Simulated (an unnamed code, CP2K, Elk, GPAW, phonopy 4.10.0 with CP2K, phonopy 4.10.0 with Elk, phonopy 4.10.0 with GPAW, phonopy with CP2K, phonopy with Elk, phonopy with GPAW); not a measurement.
## ZnSe (Stilleite): frozen phonons in the unit cell

Is this structure of ZnSe (Stilleite) stable at the zone centre, and do the programs agree?

Calculated with the unnamed code; DFT PBE, scalar-relativistic, plane waves, PAW (first level).

Most raw output is cut from this account.

## 1. Set-up

The structure is cubic, space group F-43m (No. 216). Conventional cell: a = 5.668 Å, b = 5.668 Å, c = 5.668 Å, α = 90.00°, β = 90.00°, γ = 90.00°. Nearest to Zn lie 4 Se at 2.45 Å. Nearest to Se lie 4 Zn at 2.45 Å. Farther neighbours and most contacts between anions are not listed.

## 2. A first look

A cheap run with smearing and empty bands tells whether the crystal has a gap, which sets the smearing width and the k meshes later on.

Input file input.yaml:

```yaml
crystal:
  lattice:
    - [-2.8338, 0.0, 2.8338]
    - [0.0, 2.8338, 2.8338]
    - [-2.8338, 2.8338, 0.0]
  atoms:
    - { symbol: Zn, position: [0.0, 0.0, 0.0] }
    - { symbol: Se, position: [0.25, 0.25, 0.25] }
kpoints:
  mp_grid: { grid: [6, 6, 6] }
hamiltonian:
  xc: pbe
scf:
  occupations: { method: gaussian, width: 0.1 }
output:
  forces: true
  stress: true
  eigenvalues: true
```

On the command line:

```sh
$ dft run input.yaml --threads 4 --pin off --max-ram 9216MiB --backend cpu --events-out ev --progress --plain --runs-dir out
```

It took 0.53 s on 4 threads of Intel Xeon 6975P-C (Granite Rapids), shared host; peak memory 0.39 GiB.

Numbers from this step:

* pressure: 2.126 GPa
* gap on the k-mesh: 1.287 eV
* volume per atom: 22.76 Å³

A gap of 1.3 eV opens on this mesh, so the crystal is taken as an insulator; the start stands at 2.1 GPa.

## 3. Relaxing the cell and atoms

Harmonic phonons need atoms free of forces, and the cell at zero pressure is wanted, so the reference level first brings cell and atoms to rest.

input.yaml, the sections that differ from step 2:

```yaml
kpoints:
  mp_grid: { grid: [8, 8, 8] }
scf:
  occupations: { method: gaussian, width: 0.02 }
output:
  forces: true
  stress: true
  eigenvalues: true
  write_density: true
  write_potential: true
  elf: true
  volumetric_format: npy
relax:
  adjacent_minimum: "off"
  f_tol: 0.005
  max_steps: 80
  cell: { stress_tol: 0.05 }
# crystal, hamiltonian: as in step 2
```

The job ended after 4.1 s (4 threads; peak memory 0.46 GiB).

The steps of the relaxation:

```csv
step,energy less that of the first step (eV),largest force component (eV/Å),pressure (GPa),volume (Å³)
1,0.0000,0.0000,2.10,45.51
2,-0.0090,0.0000,0.53,46.67
3,-0.0096,0.0000,0.03,47.08
4*,-0.0101,0.0000,0.03,47.08
```

Relaxation steps marked * repeat the geometry before them on a plane-wave basis chosen anew for their cell, so energy and pressure can jump there.

Forces are held to the 24 operations that the run works with; a distortion that breaks them can't arise in this run.

| conventional cell, symmetrised | before | after | change |
| --- | --- | --- | --- |
| a (Å) | 5.668 | 5.732 | +1.1 % |
| b (Å) | 5.668 | 5.732 | +1.1 % |
| c (Å) | 5.668 | 5.732 | +1.1 % |
| volume (Å³/atom) | 22.76 | 23.54 | +3.4 % |

Final coordinates:

```xyz
2
Lattice="-2.8659 0.0000 2.8659 0.0000 2.8659 2.8659 -2.8659 2.8659 0.0000" Properties=species:S:1:pos:R:3 pbc="T T T"
Zn    0.0000    0.0000    0.0000
Se   -1.4330    1.4330    1.4330
```

Numbers from this step:

- pressure: 0.02998 GPa
- gap on the k-mesh: 1.154 eV
- volume per atom: 23.54 Å³

## 4. Tight relaxation

Linear response wants forces and stress near zero, so the relaxation is tightened. Mesh or smearing change with it, which can move the cell a little.

Input file input.yaml:

```yaml
crystal:
  lattice:
    - [-2.8659202569, 0.0, 2.8659202569]
    - [0.0, 2.8659202569, 2.8659202569]
    - [-2.8659202569, 2.8659202569, 0.0]
  atoms:
    - { symbol: Zn, position: [0.0, 0.0, 0.0] }
    - { symbol: Se, position: [0.25, 0.25, 0.25] }
kpoints:
  mp_grid: { grid: [8, 8, 8] }
hamiltonian:
  xc: pbe
scf:
  occupations: { method: fixed }
output:
  forces: true
  stress: true
  eigenvalues: true
relax:
  adjacent_minimum: "off"
  f_tol: 0.001
  max_steps: 60
  cell: { stress_tol: 0.01 }
```

It took 2.6 s on 4 threads; peak memory 0.44 GiB; 8.8 s of CPU time.

Little changed from the start: no atom moved by 0.005 Å and no cell edge by 0.1 %.

Numbers from this step:

- pressure: 0.007294 GPa
- gap on the k-mesh: 1.153 eV
- volume per atom: 23.55 Å³

The pressure is down to 0.007 GPa, small enough for phonons.

## 5. Reference phonons by linear response

Linear response needs no supercell and no finite shift, so it serves as the reference. The response to a field is asked too, for the Born charges and infrared strengths.

input.yaml, the sections that differ from step 4:

```yaml
crystal:
  lattice:
    - [-2.8663043849, 0.0, 2.8663043849]
    - [0.0, 2.8663043849, 2.8663043849]
    - [-2.8663043849, 2.8663043849, 0.0]
  atoms:
    - { symbol: Zn, position: [0.0, 0.0, 0.0] }
    - { symbol: Se, position: [0.25, 0.25, 0.25] }
output:
  eigenvalues: true
phonons:
  method: dfpt
  dielectric: true
  rigid_motions: translations
# kpoints, hamiltonian, scf: as in step 4
# relax: removed
```

Run time: 19 s. Hardware: 4 threads; peak memory 0.85 GiB.

Numbers from this step:

| Item | Value |
| --- | --- |
| sum-rule residual before enforcement | 1.43e-4 eV/Å² |
| miss of the charge sum rule | 8.93e-5 e |
| estimated error of the dielectric tensor | 0.01975 |
| estimated error of the Born charges | 0.01647 e |
| highest optical zone-centre mode (no LO-TO term) | 194.6 cm⁻¹ |
| lowest optical zone-centre mode | 194.6 cm⁻¹ |
| mean high-frequency dielectric constant | 7.374 |
| largest Born charge in size (third of the trace) | 2.106 e |
| mean static dielectric constant | 10.80 |
| highest mode moved by the LO-TO term | 235.4 cm⁻¹ |

No LO-TO term; unit eigenvectors of the mass-weighted matrix. The modes at Γ (shares of kinetic energy by element, %):

| mode | frequency (cm⁻¹) | symmetry | Zn % | Se % |
| --- | --- | --- | --- | --- |
| 1 | 0.0 | T2 | 45 | 55 |
| 2 | 0.0 | T2 | 45 | 55 |
| 3 | 0.0 | T2 | 45 | 55 |
| 4 | 194.6 | T2 | 55 | 45 |
| 5 | 194.6 | T2 | 55 | 45 |
| 6 | 194.6 | T2 | 55 | 45 |

Displacements in mode 5 (194.6 cm⁻¹), the largest set to 1:
```
Zn1  0.00 -0.06  1.00
Se2  0.00  0.05 -0.83
```

Transverse modes. Infrared lines, with heights relative to the strongest:

```
position (cm⁻¹)  label  IR intensity ((D/Å)²/amu), degenerate modes summed, relative
            195     T2                                                           100
```

The lowest optical mode at Γ lies at 195 cm⁻¹.

## 6. The level's own cell, GPAW PBE

A level has its own equilibrium cell, which is sought here; levels that aren't relaxed below take the first one's cell. Plane waves don't move with the atoms and converge with the cutoff; the PAW setups add fixed atomic parts.

This step: DFT PBE, scalar-relativistic, plane waves, GPAW PAW setups (GPAW 26.7.0).

Input file relax.py:

```python
import os
import numpy as np
from ase.io import read, write
from gpaw import GPAW, PW, FermiDirac
from ase.constraints import FixSymmetry
from ase.optimize import BFGS
from ase.filters import FrechetCellFilter

def calculator(label):
    return GPAW(mode=PW(600), xc='PBE', kpts={'size': (8, 8, 8), 'gamma': True}, occupations=FermiDirac(0.01),
                convergence={'forces': 1e-4, 'density': 1e-7}, maxiter=200, txt=label + '.txt')

atoms = read('POSCAR')
atoms.set_constraint(FixSymmetry(atoms, symprec=1e-3))
atoms.calc = calculator('relax')
opt = BFGS(FrechetCellFilter(atoms), trajectory='relax.traj')
if not opt.run(fmax=0.002, steps=80):
    raise RuntimeError('relaxation not converged')
print('cell', atoms.cell.cellpar().round(4), 'volume per atom', round(atoms.get_volume() / len(atoms), 4))
```

Input file POSCAR:

```
Zn Se
 1.0000000000000000
    -2.8663043849316820    0.0000000000000000    2.8663043849316820
    -0.0000000000000000    2.8663043849316820    2.8663043849316820
    -2.8663043849316820    2.8663043849316820    0.0000000000000000
 Zn  Se 
   1   1
Direct
  0.0000000000000000 -0.0000000000000000  0.0000000000000000
  0.2500000000000000  0.2500000000000000  0.2500000000000000
```

On the command line:

```sh
$ mpirun -n 4 gpaw python relax.py
```

Little changed from the start: no atom moved by 0.005 Å and no cell edge by 0.1 %.

Numbers from this step:

```
volume per atom : 23.54 Å³
```

Its volume is that of the first level within 0.05 %.

## 7. Forces on displaced atoms, GPAW PBE (own cell)

At the zone centre all cells move alike, so single atoms of the unit cell are moved, by 0.03 Å along the few directions that symmetry leaves unlike.

Input file forces.py:

```python
import os
import numpy as np
from ase.io import read, write
from gpaw import GPAW, PW, FermiDirac
from glob import glob
from ase.parallel import parprint, world

def calculator(label):
    return GPAW(mode=PW(600), xc='PBE', kpts={'size': (8, 8, 8), 'gamma': True}, occupations=FermiDirac(0.01),
                convergence={'forces': 1e-4, 'density': 1e-7}, maxiter=200, txt=label + '.txt')

forces = []
for name in sorted(glob('POSCAR-*')):
    atoms = read(name, format='vasp')
    atoms.calc = calculator(name.replace('POSCAR', 'disp'))
    forces.append(atoms.get_forces())
    parprint(name, 'energy', round(atoms.get_potential_energy(), 6), 'eV  largest force', round(float(abs(forces[-1]).max()), 5), 'eV/A', flush=True)
if world.rank == 0:
    np.save('forces.npy', np.array(forces))
```

Input file POSCAR:

```
Zn Se
 1.0000000000000000
    -2.8658838000000002    0.0000000000000000    2.8658838000000006
     0.0000000000000000    2.8658837999999984    2.8658838000000011
    -2.8658838000000002    2.8658837999999984    0.0000000000000000
 Zn  Se 
   1   1
Direct
  0.0000000000000000  0.0000000000000000  0.0000000000000000
  0.2500000000000000  0.2500000000000000  0.2500000000000001
```

Input file displace.py:

```python
import phonopy
from phonopy.interface.calculator import read_crystal_structure, write_supercells_with_displacements

cell, info = read_crystal_structure('POSCAR', interface_mode='vasp')
ph = phonopy.Phonopy(cell, supercell_matrix=[1, 1, 1], primitive_matrix='P')
ph.generate_displacements(distance=0.03)
write_supercells_with_displacements('vasp', ph.supercell, ph.supercells_with_displacements)
ph.save('phonopy_disp.yaml')
print(len(ph.supercells_with_displacements), 'displaced supercells of', len(ph.supercell), 'atoms')
```

On the command line:

```sh
$ python displace.py
$ mpirun -n 4 gpaw python forces.py
```

The largest force component is 0.11 eV/Å.

## 8. Force constants by phonopy, GPAW PBE (own cell)

Forces over shifts give the constants, symmetry fills in the rest, and the drift of the forces is removed so that the acoustic modes vanish at Γ.

Input file phonons.py:

```python
import numpy as np
import phonopy

ph = phonopy.load('phonopy_disp.yaml', produce_fc=False, is_nac=False)
f = np.load('forces.npy')
ph.forces = f - f.mean(axis=1, keepdims=True)
ph.produce_force_constants()
ph.symmetrize_force_constants()
ph.run_qpoints([[0, 0, 0]])
print('THz', np.round(ph.qpoints.frequencies[0], 3))
ph.set_irreps([0, 0, 0], degeneracy_tolerance=0.05)
ph.show_irreps()
```

On the command line:

```sh
$ python phonons.py
```

Numbers from this step:

```yaml
highest_optical_zone_centre_mode_no_lo_to_term: 197.0 cm⁻¹
lowest_optical_zone_centre_mode: 197.0 cm⁻¹
```

No LO-TO term; unit eigenvectors of the mass-weighted matrix. Modes at Γ, with each element's share of the kinetic energy:

| mode | frequency (cm⁻¹) | symmetry | Zn % | Se % |
| --- | --- | --- | --- | --- |
| 1 | 0.0 | T2 | 45 | 55 |
| 2 | 0.0 | T2 | 45 | 55 |
| 3 | 0.0 | T2 | 45 | 55 |
| 4 | 197.0 | T2 | 55 | 45 |
| 5 | 197.0 | T2 | 55 | 45 |
| 6 | 197.0 | T2 | 55 | 45 |

The highest optical mode goes from 194.6 cm⁻¹ in the first level to 197.0 cm⁻¹ in its own cell, of the same volume.

## 9. Side by side: unnamed-code PBE and GPAW PBE 600 (own cell)

Modes are matched by rank at each shared wavevector, so modes of unlike symmetry can be paired where their order differs.

Worked out from the results:

```yaml
root_mean_square_difference: 2.45 cm⁻¹
largest_difference: 2.45 cm⁻¹
```

Mode numbers are those of the first run; the acoustic modes at Γ are left out. Frequencies side by side, by row:

```
q (reciprocal lattice)  mode  unnamed PBE (cm⁻¹)  GPAW PBE 600 (own cell) (cm⁻¹)
                 0 0 0     4              194.6                             197
                 0 0 0     5              194.6                             197
                 0 0 0     6              194.6                             197
```

The largest difference on the solved modes is 2.5 cm⁻¹, 1.3 % of the first level's highest frequency.

## 10. Forces on displaced atoms, Elk PBE

An all-electron basis needs no pseudopotential; its forces carry a basis error. Each shift is made both ways, which removes forces left at rest.

This step: DFT PBE, all-electron LAPW, scalar-relativistic valence (Elk 11.2.3 (patched)).

Input file forces.py:

```python
import os
import numpy as np
from ase.io import read, write
from ase.calculators.elk import ELK, ElkProfile
from glob import glob

def calculator(label):
    return ELK(profile=ElkProfile(command='elk', sppath=os.path.abspath('species') + '/'), directory=label, tasks=[0], xctype=20, ngridk=np.array((8, 8, 8)),
               rgkmax=8.0, gmaxvr=14.0, lmaxo=8, lmaxapw=10, stype=3, swidth=0.00037, epspot=1e-8, epsengy=1e-6, maxscl=200, mixtype=3, nempty=6)

forces = []
for name in sorted(glob('POSCAR-*')):
    atoms = read(name, format='vasp')
    atoms.calc = calculator(name.replace('POSCAR', 'disp'))
    forces.append(atoms.get_forces())
    print(name, 'energy', round(atoms.get_potential_energy(), 6), 'eV  largest force', round(float(abs(forces[-1]).max()), 5), 'eV/A', flush=True)
np.save('forces.npy', np.array(forces))
```

Input file POSCAR:

```
Zn Se
 1.0000000000000000
    -2.8663043849316820    0.0000000000000000    2.8663043849316820
    -0.0000000000000000    2.8663043849316820    2.8663043849316820
    -2.8663043849316820    2.8663043849316820    0.0000000000000000
 Zn  Se 
   1   1
Direct
  0.0000000000000000 -0.0000000000000000  0.0000000000000000
  0.2500000000000000  0.2500000000000000  0.2500000000000000
```

displace.py, as its differences from that of step 7:

```diff
@@ -5,3 +5,3 @@
 ph = phonopy.Phonopy(cell, supercell_matrix=[1, 1, 1], primitive_matrix='P')
-ph.generate_displacements(distance=0.03)
+ph.generate_displacements(distance=0.03, is_plusminus=True)
 write_supercells_with_displacements('vasp', ph.supercell, ph.supercells_with_displacements)
```

On the command line:

```sh
$ python displace.py
$ OMP_NUM_THREADS=4 python forces.py
```

The largest force component is 0.11 eV/Å.

## 11. Force constants by phonopy, Elk PBE

phonons.py is that of step 8.

On the command line:

```sh
$ python phonons.py
```

Worked out from the results:

| Quantity | Value |
| --- | --- |
| highest optical zone-centre mode (no LO-TO term) | 197.8 cm⁻¹ |
| lowest optical zone-centre mode | 197.8 cm⁻¹ |

No LO-TO term; unit eigenvectors of the mass-weighted matrix. Modes at Γ, with each element's share of the kinetic energy:

| mode | frequency (cm⁻¹) | symmetry | Zn % | Se % |
| --- | --- | --- | --- | --- |
| 1 | 0.0 | T2 | 45 | 55 |
| 2 | 0.0 | T2 | 45 | 55 |
| 3 | 0.0 | T2 | 45 | 55 |
| 4 | 197.9 | T2 | 55 | 45 |
| 5 | 197.9 | T2 | 55 | 45 |
| 6 | 197.9 | T2 | 55 | 45 |

The highest optical mode goes from 195 cm⁻¹ in the first level to 198 cm⁻¹ in the same cell.

## 12. Side by side: unnamed-code PBE and Elk PBE

Numbers from this step:

```
root-mean-square difference : 3.3 cm⁻¹
largest difference          : 3.3 cm⁻¹
```

Optical modes, paired by symmetry label. Frequencies side by side, by row:

```csv
q (reciprocal lattice),mode,unnamed-code PBE (cm⁻¹),Elk PBE (cm⁻¹)
0 0 0,4,194.6,197.9
0 0 0,5,194.6,197.9
0 0 0,6,194.6,197.9
```

The largest difference on the solved modes is 3.3 cm⁻¹, 1.7 % of the first level's highest frequency, on a mode that goes from 195 to 198 cm⁻¹.

## 13. Displaced cells, CP2K PBE DZVP-MOLOPT-SR-GTH

Gaussian orbitals (DZVP-MOLOPT-SR-GTH) carry the states and a plane-wave grid the density; both limit the forces.

This step: DFT PBE, Gaussian and plane waves, DZVP-MOLOPT-SR-GTH basis, GTH pseudopotentials (CP2K 2026.2).

Input file forces.py:

```python
import os
import numpy as np
from ase.io import read, write
from ase.units import Rydberg
from ase.calculators.cp2k import CP2K
from glob import glob

INP = '''&FORCE_EVAL
 &DFT
  &XC
   &XC_FUNCTIONAL PBE
   &END
  &END
  &MGRID
   REL_CUTOFF 60
  &END
  &QS
   EPS_DEFAULT 1E-12
  &END
  &KPOINTS
   SCHEME MONKHORST-PACK 8 8 8
   GAMMA_CENTERED T
  &END
  &SCF
   EPS_SCF 2E-8
   SCF_GUESS ATOMIC
   ADDED_MOS 8
   &DIAGONALIZATION
   &END
   &MIXING
    METHOD BROYDEN_MIXING
    ALPHA 0.2
    NBUFFER 10
   &END
   &SMEAR
    METHOD FERMI_DIRAC
    ELECTRONIC_TEMPERATURE 300
   &END
  &END
 &END
&END'''

def calculator(label):
    return CP2K(command='mpirun -n 4 cp2k.psmp -s', label=label, xc=None, basis_set='DZVP-MOLOPT-SR-GTH', basis_set_file='BASIS_MOLOPT',
                potential_file='GTH_POTENTIALS', pseudo_potential='GTH-PBE', cutoff=700 * Rydberg, max_scf=200,
                stress_tensor=False, print_level='MEDIUM', inp=INP)

forces = []
for name in sorted(glob('POSCAR-*')):
    atoms = read(name, format='vasp')
    atoms.calc = calculator(name.replace('POSCAR', 'disp'))
    forces.append(atoms.get_forces())
    print(name, 'energy', round(atoms.get_potential_energy(), 6), 'eV  largest force', round(float(abs(forces[-1]).max()), 5), 'eV/A', flush=True)
    atoms.calc.close()
np.save('forces.npy', np.array(forces))
```

POSCAR is that of step 10.

displace.py, as its differences from that of step 10:

```diff
@@ -5,3 +5,3 @@
 ph = phonopy.Phonopy(cell, supercell_matrix=[1, 1, 1], primitive_matrix='P')
-ph.generate_displacements(distance=0.03, is_plusminus=True)
+ph.generate_displacements(distance=0.03)
 write_supercells_with_displacements('vasp', ph.supercell, ph.supercells_with_displacements)
```

On the command line:

```sh
$ python displace.py
$ python forces.py
```

The largest force component is 0.11 eV/Å.

## 14. From forces to phonons, CP2K PBE DZVP-MOLOPT-SR-GTH

phonons.py is that of step 11.

On the command line:

```sh
$ python phonons.py
```

Worked out from the results:

* highest optical zone-centre mode (no LO-TO term): 201.9 cm⁻¹
* lowest optical zone-centre mode: 201.9 cm⁻¹

(Part 1 of 2 ends here.)

[Host names and launcher messages were left out of these logs when they were recorded.]

[Logs are printed without paths, hosts, clocks, repeated set-up lines and the standing remarks that a program may print on its own settings, such as how far it seeks lower states.]

[Hosts, paths, dates, database ids (printed as entryN), source tags and the programs' standing remarks are cut or masked in the printed files.]
